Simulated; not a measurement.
## AlFe3: parallel and opposed starts: cost of one run

LDA; plane-wave spin-polarised DFT, collinear, default PAW files, self-consistent single point. The cell holds 8 atoms.

This order needs a doubled cell of 8 atoms.

input.yaml reads:

```yaml
crystal:
  lattice:
    - [0.0, 2.8871421494, 2.8871421494]
    - [2.8871421494, 0.0, 2.8871421494]
    - [5.7742842988, 5.7742842988, 0.0]
  atoms:
    - { symbol: Al, position: [0.0, 0.0, 0.0] }
    - { symbol: Al, position: [0.0, 0.0, 0.5] }
    - { symbol: Fe, position: [0.5, 0.5, 0.25], spin: 2.8 }
    - { symbol: Fe, position: [0.5, 0.5, 0.75], spin: -2.8 }
    - { symbol: Fe, position: [0.25, 0.25, 0.125], spin: -2.8 }
    - { symbol: Fe, position: [0.25, 0.25, 0.625], spin: 2.8 }
    - { symbol: Fe, position: [0.75, 0.75, 0.375], spin: -2.8 }
    - { symbol: Fe, position: [0.75, 0.75, 0.875], spin: 2.8 }
magnetization:
  spin_polarized: true
kpoints:
  mp_grid: { grid: [14, 14, 7] }
hamiltonian:
  xc: lda
scf:
  occupations: { method: fermi_dirac, width: 0.1 }
  lower_state_search: "off"
checkpoint:
  write: ground.run
  compress: false
  write_wavefunctions: false
  write_every: 100000
```

The run is started by

```bash
$ dft run input.yaml --threads 2 --pin off --max-ram 5120MiB --backend cpu --events-out ev --progress --plain --runs-dir out
```

The cutoff in use is 420 eV. For reference, a run of the same kind (4 atoms, 104 k-points, 36 bands, 941 plane waves and two spins; 20 SCF cycles) took 13 s and 0.48 GiB on the same hardware.

**Question.** How long does this run take on 2 threads of Arm Neoverse V2, shared host, and how much memory does it need?

A cutoff of 420 eV is a sphere of radius 10.5 Å⁻¹, so a cell of 96 Å³ holds about V·G³/6π² = 1,881 plane waves. Symmetry cuts the 14×14×7 mesh from 1372 to 144 points. The run has 144 k-points, 72 bands, 1,901 plane waves and two spins. Taking the work of a cycle as k-points × spins × bands × plane waves, that is 5.6 times the reference, or 75 s at the reference's 20 cycles. The run needed 40 SCF cycles, which makes it about 2.5 min. One copy of the wavefunctions takes 0.59 GiB at 16 bytes a coefficient, against 0.1 GiB in the reference; grids, projectors and work arrays come on top. Measured: about 83 s, with a peak of 1.2 GiB. The run was quicker than this simple count says.

[Logs and program files are shortened in this print: banners, set-up blocks, solver, clock and traceback lines can be left out without a mark of their own.]

[Logs are printed without paths, hosts, clocks, repeated set-up lines and the standing remarks that a program may print on its own settings, such as how far it seeks lower states.]

[Hosts, paths, dates, database ids (printed as entryN), source tags and the programs' standing remarks are cut or masked in the printed files.]

[Where a cell is said to come from a database of computed structures, the database is the Materials Project.]
